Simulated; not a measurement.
# CsSn2Br5 (I4/mcm): band gap by G0W0 on LDA

Wanted: the fundamental gap of CsSn2Br5 (I4/mcm) with a many-body correction, and what it costs.

Main program and level: unnamed code; LDA, then G0W0 on it, plane waves, PAW.

**Experimental background.**

- Gap 3.2 eV: optical gap from absorption edge; UV-vis absorption spectroscopy; film (“Versatile vapor phase deposition approach to cesium tin bromide materials CsSnBr3, CsSn2Br5 and Cs2SnBr6”, 2020, pmc:9055831).

Report form: the programs' logs are mostly left out.

**1. The structure**

Symmetry: I4/mcm, No. 140, tetragonal system. Conventional cell: a = 8.483 Å, b = 8.483 Å, c = 15.280 Å, α = 90.00°, β = 90.00°, γ = 90.00°. Nearest to Cs lie 10 Br at 3.69 to 3.82 Å. Sn has 4 Br at 2.74 to 3.11 Å nearest. Nearest to Br lie 4 Sn at 3.11 Å and 2 Cs at 3.82 Å. Br has 3 Sn at 2.74 to 3.50 Å and 2 Cs at 3.69 Å nearest. Farther neighbours and most contacts between anions are not listed.

The cell and positions come from the Crystallography Open Database and are kept as given unless a step says otherwise. Spin-orbit coupling is left out unless a step names it. The default PAW set here is soft_2. Its files were made with PBE.

**2. The LDA band structure**

Levels along a band path, at the cheap level, show where the edges lie and whether the meshes to come will hold them.

This step: DFT, LDA, plane waves, PAW.

Contents of input.yaml:

```yaml
crystal:
  lattice:
    - [-4.2415, 4.2415, 7.64]
    - [4.2415, -4.2415, 7.64]
    - [4.2415, 4.2415, -7.64]
  atoms:
    - { symbol: Cs, position: [0.75, 0.75, 0.0] }
    - { symbol: Cs, position: [0.25, 0.25, 0.0] }
    - { symbol: Sn, position: [0.8191, 0.3191, 0.1382] }
    - { symbol: Sn, position: [0.3191, 0.1809, 0.5] }
    - { symbol: Sn, position: [0.1809, 0.6809, 0.8618] }
    - { symbol: Sn, position: [0.6809, 0.8191, 0.5] }
    - { symbol: Br, position: [0.5, 0.5, 0.0] }
    - { symbol: Br, position: [0.0, 0.0, 0.0] }
    - { symbol: Br, position: [0.7886, 0.2886, 0.8204] }
    - { symbol: Br, position: [0.2886, 0.4682, 0.5] }
    - { symbol: Br, position: [0.4682, 0.9682, 0.1796] }
    - { symbol: Br, position: [0.9682, 0.7886, 0.5] }
    - { symbol: Br, position: [0.7114, 0.5318, 0.5] }
    - { symbol: Br, position: [0.2114, 0.7114, 0.1796] }
    - { symbol: Br, position: [0.0318, 0.2114, 0.5] }
    - { symbol: Br, position: [0.5318, 0.0318, 0.8204] }
kpoints:
  mp_grid: { grid: [4, 4, 4] }
  band_path:
    path:
      - [[0.0, 0.0, 0.0], [0.0, 0.0, 0.5], [0.25, 0.25, 0.25], [0.0, 0.5, 0.0], [0.0, 0.0, 0.0], [0.5, 0.5, -0.5], [0.32705348, 0.67294652, -0.32705348]]
      - [[-0.32705348, 0.32705348, 0.32705348], [0.0, 0.0, 0.0]]
      - [[0.0, 0.0, 0.5], [-0.15410695, 0.15410695, 0.5]]
      - [[0.5, 0.5, -0.15410695], [0.5, 0.5, -0.5]]
    npoints: 10
hamiltonian:
  xc: lda
scf:
  occupations: { method: fermi_dirac, width: 0.02 }
  n_extra_bands: 9
output:
  eigenvalues: true
  write_density: true
  write_potential: true
  elf: true
  volumetric_format: npy
```

Command:

```bash
> dft run input.yaml --threads 3 --pin off --max-ram 92160MiB --backend cuda --events-out ev --progress --plain --runs-dir out --devices 1 --max-vram 13GiB  # rebuilt from the run's record
```

It took 9.7 s on 1 × NVIDIA H100 80GB HBM3 (shared by 6 runs) with 3 threads of AMD EPYC 7R13 (Zen 3), shared host; peak memory 1.3 GiB.

Numbers from this step:

| Quantity | Value |
| --- | --- |
| filled bands | 72 |
| gap | 2.242 eV |
| valence top at | k = (0.500, 0.500, -0.223) |
| conduction bottom at | M |
| least direct gap | 2.471 eV |

The gap is indirect, with the least direct gap 0.23 eV higher.

The electronic bands at the labelled points (eV, zero at the top of the highest nominally filled band):

```
     point  band 69  band 70  band 71  band 72  band 73  band 74  band 75  band 76
         Γ    -0.65    -0.56    -0.28    -0.28     2.26     2.89     3.40     3.54
   halfway    -0.60    -0.39    -0.34    -0.13     2.56     3.17     3.51     3.60
         X    -0.36    -0.31    -0.22    -0.07     2.58     2.58     3.52     3.59
   halfway    -0.34    -0.31    -0.20    -0.09     2.58     2.58     3.56     3.62
         P    -0.31    -0.31    -0.15    -0.15     2.58     2.58     3.63     3.63
   halfway    -0.49    -0.49    -0.08    -0.08     2.81     2.81     3.62     3.62
         N    -0.63    -0.63    -0.05    -0.05     3.33     3.33     3.47     3.47
   halfway    -0.57    -0.55    -0.22    -0.19     2.67     3.04     3.34     3.61
         Γ    -0.65    -0.56    -0.28    -0.28     2.26     2.89     3.40     3.54
   halfway    -0.56    -0.52    -0.25    -0.25     2.25     2.78     3.12     3.56
         M    -0.51    -0.36    -0.23    -0.23     2.24     2.68     2.92     3.57
   halfway    -0.56    -0.42    -0.15    -0.15     2.47     2.83     3.01     3.58
         S    -0.68    -0.49    -0.08    -0.04     2.97     3.19     3.25     3.58
jump to S0    -0.68    -0.49    -0.08    -0.04     2.97     3.19     3.25     3.58
   halfway    -0.64    -0.53    -0.17    -0.15     2.89     3.14     3.49     3.59
         Γ    -0.65    -0.56    -0.28    -0.28     2.26     2.89     3.40     3.54
 jump to X    -0.36    -0.31    -0.22    -0.07     2.58     2.58     3.52     3.59
   halfway    -0.43    -0.31    -0.21    -0.05     2.59     2.66     3.54     3.55
         R    -0.57    -0.30    -0.21    -0.01     2.59     2.88     3.42     3.66
 jump to G    -0.57    -0.30    -0.21    -0.01     2.59     2.88     3.42     3.66
   halfway    -0.59    -0.33    -0.28    -0.04     2.49     3.09     3.11     3.47
         M    -0.51    -0.36    -0.23    -0.23     2.24     2.68     2.92     3.57
```

ELF in the ac plane of the conventional cell at fractional y = 0.160, with atoms of Sn and Br within 0.2 Å of it. It is the smooth field of the valence electrons, not physical close to the nuclei.

Ten even steps from '0' (0.01) to '9' (0.87), each cell a mean:
```
432112233321244211321124
110125788985224433221101
000268832599510111234310
000269952599610001344310
220026999986300000111011
763001345431000000000146
642000000000135665310146
100122100002689999961001
012454210004897116984000
001232222212798547973000
210112333442257887531112
542123200244101222111235
431123211344112333211134
110122334432378888631011
012343211103798226973000
002444200004898337984000
210011000001579999841012
752000000000023443200157
652002566642000000000135
110048999997410000221101
000279831499610001345310
000158954698411222233210
211124688863234433321011
542111122111344101331135
```
Columns run along a (8.5 Å), rows up along c (15.3 Å), edges of the conventional cell, whose origin can differ from the input's. Atoms in or near the plane, at fractional coordinates: Sn at (0.68, 0.00), Sn at (0.32, 0.50), Br at (0.66, 0.63), Br at (0.34, 0.13), Br at (0.34, 0.87), Br at (0.66, 0.37).

Valence density in the ac plane of the conventional cell at fractional y = 0.160, with atoms of Sn and Br within 0.2 Å of it. It is the smooth field of the valence electrons, not physical close to the nuclei.

Ten steps, logarithmic in the rise over the least value, from '_' (0.01 × 1e0 e/Å³) to '@' (9.40 × 1e0 e/Å³), each cell a mean:
```
::::......................::++%%@@%%++--........
....__....::--======--::....::--==--::..........
________::--++====++++--..______............____
________::--++++==++++--..____________......____
..______..::--====--::..____________________....
::....________......________________________..::
::....______________________..........______....
......__________________..::========--..________
____........__________..::==++====++==--..______
____................__..::==++++++++==::..______
..........::==++++==::....::--------::..........
::......::==%%@@@@##==::..__................::::
........::==##@@%%**==::......................::
..........::--==----......::--======--::....__..
____............______..::==++====++==::..______
____........____________::==++====++==::..______
......__________________..::--====--::..______..
::....________________________....__________..::
::....______..........______________________....
________..::========--::____________________....
________::==++==--++++--..__________........____
________::--++++==++==--....................____
..........::--------::......--==++++--::........
::::::..............____..--**%%@@@@**--......::
```
Columns run along a (8.5 Å), rows up along c (15.3 Å), edges of the conventional cell, whose origin can differ from the input's. Atoms in or near the plane, at fractional coordinates: Sn at (0.68, 0.00), Sn at (0.32, 0.50), Br at (0.66, 0.63), Br at (0.34, 0.13), Br at (0.34, 0.87), Br at (0.66, 0.37).

**3. The quasiparticle correction**

G0W0 replaces the xc potential by the self-energy, built once from these orbitals. Only a window of levels is corrected, while the sums run over the empty bands that the input names.

This step: G0W0 on LDA, plane waves, PAW.

input.yaml, the sections that differ from step 2:

```yaml
kpoints:
  mp_grid: { grid: [2, 2, 2] }
scf:
  occupations: { method: fixed }
gw:
  n_empty_bands: 1065
  ecut_chi: 90.0
  qp_bands: [v4, c4]
  qp_kpoints: band_edges
  screening: { model: contour_deformation }
# crystal, hamiltonian: as in step 2
# output: removed
```

It took 31 s on 1 × NVIDIA H100 80GB HBM3 (shared by 6 runs) with 3 threads; peak memory 3.2 GiB; 44 s of CPU time.

This step gave:

```yaml
bands_summed: 1137
rpa_eps_infinity_on_this_mesh_eigenvalues: 3.628, 5.141, 5.141
plane_waves_in_the_screening_matrix: 1071
q_points_in_the_mesh: 8
g0w0_gap_on_the_mesh: 3.569 eV
k_of_the_valence_top: 0, 0, -0.5
k_of_the_conduction_bottom: -0.5, -0.5, -0.5
starting_gap_on_the_mesh: 2.291 eV
z_at_the_valence_top: 0.7621
z_at_the_conduction_bottom: 0.7891
least_direct_g0w0_gap_on_the_computed_points: 3.753 eV
```

The gap on the mesh goes from 2.29 eV to 3.57 eV, a correction of +1.28 eV, though a band edge has moved to another state. The start differs from the 2.24 eV found before because this mesh misses an edge.

Limits: finite bands, cutoff and mesh; no spin-orbit coupling. v1 is the top filled band, c1 the lowest empty one. Levels before and after the correction, in eV, zero at the valence-band top of each column:

```
           conduction bottom  valence top
Kohn-Sham               2.29         0.00
     G0W0               3.57         0.00
```

```
                            level  occupation  energy (eV)
Kohn-Sham           (0 0 -0.5) v3           2       -0.263
Kohn-Sham           (0 0 -0.5) v2           2       -0.169
Kohn-Sham           (0 0 -0.5) v1           2       -0.022
Kohn-Sham        (0 0 -0.5) c1-c2           0        2.632
Kohn-Sham           (0 0 -0.5) c3           0        3.567
Kohn-Sham     (-0.5 -0.5 -0.5) v3           2       -0.309
Kohn-Sham  (-0.5 -0.5 -0.5) v2-v1           2       -0.179
Kohn-Sham     (-0.5 -0.5 -0.5) c1           0        2.291
Kohn-Sham     (-0.5 -0.5 -0.5) c2           0        2.728
Kohn-Sham     (-0.5 -0.5 -0.5) c3           0        2.973
     G0W0           (0 0 -0.5) v3           2       -0.301
     G0W0           (0 0 -0.5) v2           2       -0.157
     G0W0           (0 0 -0.5) v1           2        0.000
     G0W0        (0 0 -0.5) c1-c2           0        3.923
     G0W0           (0 0 -0.5) c3           0        4.881
     G0W0     (-0.5 -0.5 -0.5) v3           2       -0.358
     G0W0  (-0.5 -0.5 -0.5) v2-v1           2       -0.185
     G0W0     (-0.5 -0.5 -0.5) c1           0        3.569
     G0W0     (-0.5 -0.5 -0.5) c2           0        4.026
     G0W0     (-0.5 -0.5 -0.5) c3           0        4.265
```

Mean over the mesh in bins of 0.25 1/Å. The static inverse dielectric function, diagonal by length of q+G:

```
length of q+G (Å⁻¹)  static inverse dielectric function, diagonal
               0.45                                         0.279
               0.79                                         0.365
               1.05                                         0.444
               1.27                                         0.507
               1.51                                         0.572
               1.75                                         0.632
               2.02                                         0.696
               2.28                                         0.748
               2.50                                         0.785
               2.73                                         0.817
               3.00                                         0.848
               3.27                                         0.873
               3.50                                         0.894
               3.74                                         0.913
               3.99                                         0.930
               4.24                                         0.945
               4.50                                         0.957
               4.74                                         0.967
```

The parts of the quasiparticle energy at the two band edges (eV; QP = start + Σx + Σc − Vxc):

```
 run               edge  start      Σx     Σc     Vxc     Z    QP
G0W0        valence top   3.21  -18.31   1.56  -16.23  0.76  2.69
G0W0  conduction bottom   5.52   -7.42  -3.58  -11.74  0.79  6.26
```

 Where G0W0 reorders the edges (G0W0), the two states listed lie further apart at the start than the starting gap.

**4. What spin-orbit coupling does to the gap**

The many-body steps leave out spin-orbit coupling, so its effect is taken from a two-component run, with twice the bands.

This step: DFT, LDA with spin-orbit coupling, plane waves, PAW.

input.yaml, the sections that differ from step 3:

```yaml
kpoints:
  mp_grid: { grid: [4, 4, 4] }
  band_path:
    path:
      - [0.0, 0.0, 0.0]
      - [0.0, 0.0, 0.5]
      - [0.25, 0.25, 0.25]
      - [0.0, 0.5, 0.0]
      - [0.5, 0.5, -0.5]
      - [0.32705348, 0.67294652, -0.32705348]
      - [-0.32705348, 0.32705348, 0.32705348]
      - [-0.15410695, 0.15410695, 0.5]
      - [0.5, 0.5, -0.22328556]
      - [0.5, 0.5, -0.465410695]
    npoints: 1
scf:
  occupations: { method: fixed }
  n_extra_bands: 18
magnetization:
  noncollinear: true
  spin_orbit: true
output:
  eigenvalues: true
# crystal, hamiltonian: as in step 3
# gw: removed
```

The job ended after 7.9 s (1 × NVIDIA H100 80GB HBM3 (shared by 6 runs) with 3 threads; peak memory 1.8 GiB).

This step gave:

```
gap                  : 2.171 eV
valence top at       : k = (0.500, 0.500, -0.223)
conduction bottom at : M
least direct gap     : 2.348 eV
```

The gap stands −0.07 eV against LDA.

With spin-orbit coupling the LDA gap goes from 2.242 eV to 2.171 eV, a change of −0.071 eV, read at the same corners and edge points and on the mesh. G0W0 puts an edge on another state, which the coupling shifts by another amount, so no sum is formed.

**5. Outcome**

| Item | Value |
| --- | --- |
| LDA gap | 2.24 eV, indirect |
| G0W0 gap on the mesh | 3.57 eV, from k = (0.000, 0.000, -0.500) to k = (-0.500, -0.500, -0.500) |
| GW settings | 2×2×2 mesh, 1065 empty bands, screening to 90 eV |
| known limits | not at the basis limit; no spin-orbit coupling |

What this shows: The correction moves the gap on the mesh from 2.29 eV to 3.57 eV (+1.28 eV). The two states that bound the G0W0 gap shift by −0.52 and +0.74 eV on the run's own scale. G0W0 reorders the edges: its gap runs from (0.000, 0.000, -0.500) to (-0.500, -0.500, -0.500), states that lie 2.31 eV apart in LDA. Like for like they move by +1.26 eV; the correction varies over the zone, so a rigid shift is only rough here. Z is 0.76 and 0.79 at the edges, as usual for well-defined quasiparticles. The GW step took 31 s, about 3.2 times the 9.7 s of the LDA step. Bands and cutoff are finite, so the gap is not at the basis limit. The miss can reach some tenths of an eV and take either sign; the mesh is an error of its own. Against experiment, by G0W0@LDA: the gap of 3.57 eV lies +0.37 eV from the measured 3.2 eV (optical, 2020). An exciton line or allowed optical edge lies below the quasiparticle gap by the binding energy; a forbidden edge can push the onset above it. The calculation has static nuclei and no excitons; a measured gap holds zero-point and thermal motion, which mostly lowers it. The many-body steps are scalar-relativistic: spin-orbit coupling is not in them.

[Paths, hosts, dates, memory and timing lines, banners, echoed tables and standing remarks are left out of the program output.]

[Logs are printed without paths, hosts, clocks, repeated set-up lines and the standing remarks that a program may print on its own settings, such as how far it seeks lower states.]

[Runs of the session that timed out or met a known fault of the program may be left out.]

[Cells called generated may have been cut or substituted from an entry of the Crystallography Open Database or the Materials Project.]

[Hosts, paths, dates, database ids (printed as entryN), source tags and the programs' standing remarks are cut or masked in the printed files.]
